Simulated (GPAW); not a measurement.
## Angle-resolved view of the (110) face of fcc Au (8-atom slab)

Aim: the bands that angle-resolved photoemission would see on the (110) face of fcc Au (8-atom slab), and the vacuum level. Spin–orbit coupling is left out of the bands unless a step names it.

Calculated with GPAW 26.7.0; DFT, PBEsol, PAW datasets of GPAW, plane waves, scalar-relativistic.

The database entry behind the starting cell differs from later determinations by our own check (0.1 to 0.3 % short, probably kX units), so it need not match the best structure at ambient conditions.

## (1) Starting point

Symmetry: Fm-3m, No. 225, cubic system. Conventional cell: a = 4.070 Å, b = 4.070 Å, c = 4.070 Å, α = 90.00°, β = 90.00°, γ = 90.00°. Nearest to Au lie 12 Au at 2.88 Å.

Coordinates:

```cif
data_structure
_symmetry_space_group_name_H-M 'P 1'
_symmetry_Int_Tables_number 1
_cell_length_a 2.8779
_cell_length_b 2.8779
_cell_length_c 2.8779
_cell_angle_alpha 60.000
_cell_angle_beta 60.000
_cell_angle_gamma 60.000
_cell_volume 16.85
loop_
_atom_site_label
_atom_site_type_symbol
_atom_site_fract_x
_atom_site_fract_y
_atom_site_fract_z
_atom_site_occupancy
Au1 Au 0.00000 0.00000 0.00000 1
```

## (2) The crystal that the slab is cut from

The crystal itself, as given and without relaxation, is the reference for what the surface changes.

Input file run.py:

```python
import json
import numpy as np
from ase import Atoms
from ase.parallel import paropen
from gpaw import GPAW, PW, FermiDirac, Mixer, MixerDif, setup_paths

setup_paths.insert(0, '.')
atoms = Atoms(['Au'],
              cell=[[0.0, 2.035, 2.035], [2.035, 0.0, 2.035], [2.035, 2.035, 0.0]],
              scaled_positions=[[0.0, 0.0, 0.0]],
              pbc=(True, True, True))
params = dict(mode=PW(420),
              xc='PBEsol',
              kpts={'size': (10, 10, 10), 'gamma': True},
              occupations=FermiDirac(0.05),
              nbands=-4,
              maxiter=200,
              txt='gs.txt')
atoms.calc = calc = GPAW(**params)
atoms.get_potential_energy()
ef = calc.get_fermi_level()
nk, ns = len(calc.get_ibz_k_points()), calc.get_number_of_spins()
out = dict(free=atoms.get_potential_energy(force_consistent=True), ef=ef, nel=calc.get_number_of_electrons(), cell=atoms.cell[:], frac=atoms.get_scaled_positions(wrap=False),
           eig=[[calc.get_eigenvalues(k, s) for k in range(nk)] for s in range(ns)], forces=atoms.get_forces(apply_constraint=False))
with paropen('out.json', 'w') as f:
    json.dump(out, f, default=lambda a: a.tolist())
```

The run is started by

```sh
$ gpaw-setup -f PBEsol Au > setup.log
$ OMP_NUM_THREADS=1 mpirun -n 8 gpaw python run.py > run.log
```

The log of the run:

```text
__  _  _
 | _ |_)|_||  |
 |__||  | ||/\| - 26.7.0

units:  Angstrom and eV
cores:  8
OpenMP: True

Versions:

Paths:

Git-hashes:

OMP_NUM_THREADS: 1

Environment variables:
  GPAW_CPUPY:          False
  GPAW_DEBUG:          False
  GPAW_MPI_BACKEND:    cgpaw
  GPAW_MPI_OPTIONS:    None
  GPAW_NO_C_EXTENSION: False
  GPAW_NO_GPU_MPI:     False
  GPAW_TRACE:          False
  GPAW_USE_GPUS:       False

Input parameters:
  mode=PW(ecut=420.0),
  kpts=MonkhorstPack(size=(10, 10, 10), gamma=True),
  maxiter=200,
  nbands=-4,
  occupations=Occupations(name='fermi-dirac', width=0.05, fixmagmom=False),
  xc=XC(name='PBEsol')

Diagonalizing LCAO Hamiltonian
Converting LCAO to pw mode

       Au

Atoms  # Å, Bohr magnetons
|   | symbol |        x |        y |        z |    initial magnetic moments |
|---|--------|----------|----------|----------|-----------------------------|
| 0 |     Au | 0.000000 | 0.000000 | 0.000000 | ( 0.0000,  0.0000,  0.0000) |

Unit cell  # Å
| periodic |        x |        y |        z |  lengths |    angles |
|----------|----------|----------|----------|----------|-----------|
|      yes | 0.000000 | 2.035000 | 2.035000 | 2.877925 | 60.000000 |
|      yes | 2.035000 | 0.000000 | 2.035000 | 2.877925 | 60.000000 |
|      yes | 2.035000 | 2.035000 | 0.000000 | 2.877925 | 60.000000 |

Number of symmetries: 48
Symmetry operations  # r_c * U_cc + t_c -> r_c
|    | kind |            matrix            |
|----|------|------------------------------|
|  0 |  σ   |  1, 0, 0,  1, 0,-1,  1,-1, 0 |
|  1 |  C2  |  1, 0, 0,  1,-1, 0,  1, 0,-1 |
|  2 |  E   |  1, 0, 0,  0, 1, 0,  0, 0, 1 |
|  3 |  σ   |  1, 0, 0,  0, 0, 1,  0, 1, 0 |
|  4 |  C4  |  1, 0,-1,  1, 0, 0,  1,-1, 0 |
|  5 |  S6  |  1, 0,-1,  1,-1, 0,  1, 0, 0 |
|  6 |  σ   |  1, 0,-1,  0, 1,-1,  0, 0,-1 |
|  7 |  C3  |  1, 0,-1,  0, 0,-1,  0, 1,-1 |
|  8 |  S6  |  1,-1, 0,  1, 0, 0,  1, 0,-1 |
|  9 |  C4  |  1,-1, 0,  1, 0,-1,  1, 0, 0 |
| 10 |  C3  |  1,-1, 0,  0,-1, 1,  0,-1, 0 |
| 11 |  σ   |  1,-1, 0,  0,-1, 0,  0,-1, 1 |
| 12 |  σ   |  0, 1, 0,  1, 0, 0,  0, 0, 1 |
| 13 |  C4  |  0, 1, 0,  0, 1,-1, -1, 1, 0 |
| 14 |  C3  |  0, 1, 0,  0, 0, 1,  1, 0, 0 |
| 15 |  S6  |  0, 1, 0, -1, 1, 0,  0, 1,-1 |
| 16 |  C2  |  0, 1,-1,  1, 0,-1,  0, 0,-1 |
| 17 |  σ   |  0, 1,-1,  0, 1, 0, -1, 1, 0 |
| 18 |  S4  |  0, 1,-1,  0, 0,-1,  1, 0,-1 |
| 19 |  C4  |  0, 1,-1, -1, 1, 0,  0, 1, 0 |
| 20 |  C3  |  0, 0, 1,  1, 0, 0,  0, 1, 0 |
| 21 |  σ   |  0, 0, 1,  0, 1, 0,  1, 0, 0 |
| 22 |  S6  |  0, 0, 1,  0,-1, 1, -1, 0, 1 |
| 23 |  C4  |  0, 0, 1, -1, 0, 1,  0,-1, 1 |
| 24 |  S4  |  0, 0,-1,  1, 0,-1,  0, 1,-1 |
| 25 |  C3  |  0, 0,-1,  0, 1,-1,  1, 0,-1 |
| 26 |  C2  |  0, 0,-1,  0,-1, 0, -1, 0, 0 |
| 27 |  S6  |  0, 0,-1, -1, 0, 0,  0,-1, 0 |
| 28 |  S4  |  0,-1, 1,  1,-1, 0,  0,-1, 0 |
| 29 |  C4  |  0,-1, 1,  0, 0, 1, -1, 0, 1 |
| 30 |  C2  |  0,-1, 1,  0,-1, 0,  1,-1, 0 |
| 31 |  σ   |  0,-1, 1, -1, 0, 1,  0, 0, 1 |
| 32 |  C3  |  0,-1, 0,  1,-1, 0,  0,-1, 1 |
| 33 |  S6  |  0,-1, 0,  0, 0,-1, -1, 0, 0 |
| 34 |  S4  |  0,-1, 0,  0,-1, 1,  1,-1, 0 |
| 35 |  C2  |  0,-1, 0, -1, 0, 0,  0, 0,-1 |
| 36 |  C2  | -1, 1, 0,  0, 1, 0,  0, 1,-1 |
| 37 |  S6  | -1, 1, 0,  0, 1,-1,  0, 1, 0 |
| 38 |  S4  | -1, 1, 0, -1, 0, 1, -1, 0, 0 |
| 39 |  C3  | -1, 1, 0, -1, 0, 0, -1, 0, 1 |
| 40 |  S6  | -1, 0, 1,  0, 0, 1,  0,-1, 1 |
| 41 |  C2  | -1, 0, 1,  0,-1, 1,  0, 0, 1 |
| 42 |  C3  | -1, 0, 1, -1, 1, 0, -1, 0, 0 |
| 43 |  S4  | -1, 0, 1, -1, 0, 0, -1, 1, 0 |
| 44 |  C2  | -1, 0, 0,  0, 0,-1,  0,-1, 0 |
| 45 |  i   | -1, 0, 0,  0,-1, 0,  0, 0,-1 |
| 46 |  σ   | -1, 0, 0, -1, 1, 0, -1, 0, 1 |
| 47 |  C2  | -1, 0, 0, -1, 0, 1, -1, 1, 0 |

BZ-sampling:
  Number of BZ points: 1000
  Number of IBZ points: 47

  Monkhorst-Pack size: [10, 10, 10]
  Monkhorst-Pack shift: [0.05, 0.05, 0.05]

K-points  # in reciprocal-cell coordinates
|     |                                coordinates |     weight |
|-----|--------------------------------------------|------------|
|   0 | (  0.00000000,   0.00000000,   0.00000000) | 0.00100000 |
|   1 | (  0.10000000,   0.10000000,   0.00000000) | 0.00600000 |
|   2 | (  0.10000000,   0.10000000,   0.10000000) | 0.00800000 |
|   3 | (  0.20000000,   0.10000000,   0.10000000) | 0.01200000 |
|   4 | (  0.20000000,   0.20000000,   0.00000000) | 0.00600000 |
|   5 | (  0.20000000,   0.20000000,   0.10000000) | 0.02400000 |
|   6 | (  0.20000000,   0.20000000,   0.20000000) | 0.00800000 |
|   7 | (  0.30000000,   0.20000000,   0.10000000) | 0.02400000 |
|   8 | (  0.30000000,   0.20000000,   0.20000000) | 0.02400000 |
|   9 | (  0.30000000,   0.30000000,   0.00000000) | 0.00600000 |
| ... |                                            |            |
|  46 | (  0.50000000,   0.50000000,   0.50000000) | 0.00400000 |

Plane wave coefficients: 342
Cutoff: 420.0 eV

Spin-components: 1 (collinear spins)
Bands:           9
Projectors:      6
Spin-degeneracy: 2
Datatype:        complex128

  Storage: CPU
  Wave functions: 2_240_208 bytes (280_026 per core)
  Projectors: 3_982_592 bytes (497_824 per core)

Parallelization:
  kpt:    8
  domain: 1
  band:   1

Density:
  Valence electrons: 11.0
  Components: 1
  Grid points: [14 14 14]
  Charge: 0.0  # |e|

Potential:
  Grid points: [14 14 14]

species:
  Au:
    name:    Gold
    Z:       79.0
    valence: 11
    core:    68
    charge:  0.0  # [|e|]
    compensation charges:
      type: gauss
      rc: 0.42  # [Å]
      lmax: 2
    cutoffs:
      filter: 2.33  # [Å]
      core: 2.81  # [Å]
    projectors
    | kind |    occ | energy [eV] | rcut [Å] |
    |------|--------|-------------|----------|
    |   6s |  1.000 |      -5.766 |    1.323 |
    |   6p |  0.000 |      -0.708 |    1.323 |
    |   5d | 10.000 |      -6.915 |    1.323 |
    |    s |        |      21.446 |    1.323 |
    |    p |        |      26.504 |    1.323 |
    |    d |        |      20.296 |    1.323 |

    Using partial waves for Au as LCAO basis

Reference energy: -516455.655722  # eV

eigensolver:
  PPCG
  Converge bands: occupied
  niter=2

density mixing:
  MSR1-Mixer
  Pratt-step length: 0.05
  Maximum mixing coefficient: 0.75
  Old densities: 10
  SVD Regularization: 0.005
  Good broyden scale: 1.0
  Trust region scale: 1.0
  Backstep threshold: 4.0
  History deletion threshold: 6.0
  Fourier metric: weight=20.0, sigma=0.015

occupation numbers:
  Fermi-Dirac:
    width: 0.0500  # eV

poisson solver:
  ecut: 3360.0  # eV

xc functional:
  name: PBEsol with 2 nearest neighbor stencil

Initialization done in: 1.115 s

convergence criteria:
- Maximum [total energy] change in last 3 cyles: 0.0005 eV / valence electron
- Maximum integral of absolute [dens]ity change: 0.0001 electrons / valence electron
- Maximum integral of absolute [eigenst]ate change: 4e-08 eV^2 / valence electron
maximum number of iterations: 200

SCF iterations
|iter     |     time |      energy | eigst |  dens |
|---------|----------|-------------|-------|-------|
|iter:   1|       0s |   -4.108525 | -0.21 |       |
|iter:   2|       0s |   -4.041594 | -2.43 | -1.07 |
|iter:   3|       0s |   -3.780498 | -1.64 | -1.11 |
|iter:   4|       0s |   -3.777416 | -4.03 | -2.09 |
|iter:   5|       0s |   -3.776244c| -4.15 | -2.33 |
|iter:   6|       0s |   -3.776243c| -6.81 | -3.86 |
|iter:   7|       0s |   -3.776242c| -7.39 | -4.19c|
|iter:   8|       0s |   -3.776242c| -8.35c| -5.10c|

Converged in 8 steps
SCF loop duration: 0.719 s (0.090 s/step)
Energy contributions relative to reference atoms: (reference = -516455.655722)

Energy contributions:
  Kinetic:          -7.580311
  Coulomb:           6.345305
  Zero:              0.125927
  External:          0.000000
  Xc:               -2.664851
  Entropy:          -0.004623
  Spinorbit:         0.000000
  ----------------------------
  Free energy:      -3.778553
  Extrapolated:     -3.776242

dipole moment: (-13.939621, -13.939621, -13.939621)  # |e|*Ang

Fermi level: 9.936
Eigenvalues  # (at kpt = [0.000, 0.000, 0.000])
| band index |      eig [eV] | occ [0-2] |
|------------|---------------|-----------|
|          0 |        -0.058 |     2.000 |
|          1 |         5.221 |     2.000 |
|          2 |         5.221 |     2.000 |
|          3 |         5.221 |     2.000 |
|          4 |         6.777 |     2.000 |
|          5 |         6.777 |     2.000 |
|          6 |        25.789 |     0.000 |
|          7 |        29.604 |     0.000 |
|          8 |        29.604 |     0.000 |

No gap
No difference between direct/indirect transitions

Forces  # eV/Ang
|        x |       y |       z |
|----------|---------|---------|
| -0.00000 | 0.00000 | 0.00000 |  # Au   0

Force computation time: 0.005  # s
```

It took 3.6 s on 8 MPI ranks of Arm Neoverse V1, shared host.

This step gave:

| Item | Value |
| --- | --- |
| free energy | -3.779 eV |
| Fermi energy | 9.936 eV |

(Continued in part 2 of 4.)

[Logs are printed without paths, hosts, clocks, repeated set-up lines and the standing remarks that a program may print on its own settings, such as how far it seeks lower states.]

[Hosts, paths, dates, database ids (printed as entryN), source tags and the programs' standing remarks are cut or masked in the printed files.]

[Maps of the electrostatic potential energy from the unnamed code leave out the sawtooth potential of an applied field or a dipole correction, so their vacuum need not be flat; work functions include it.]
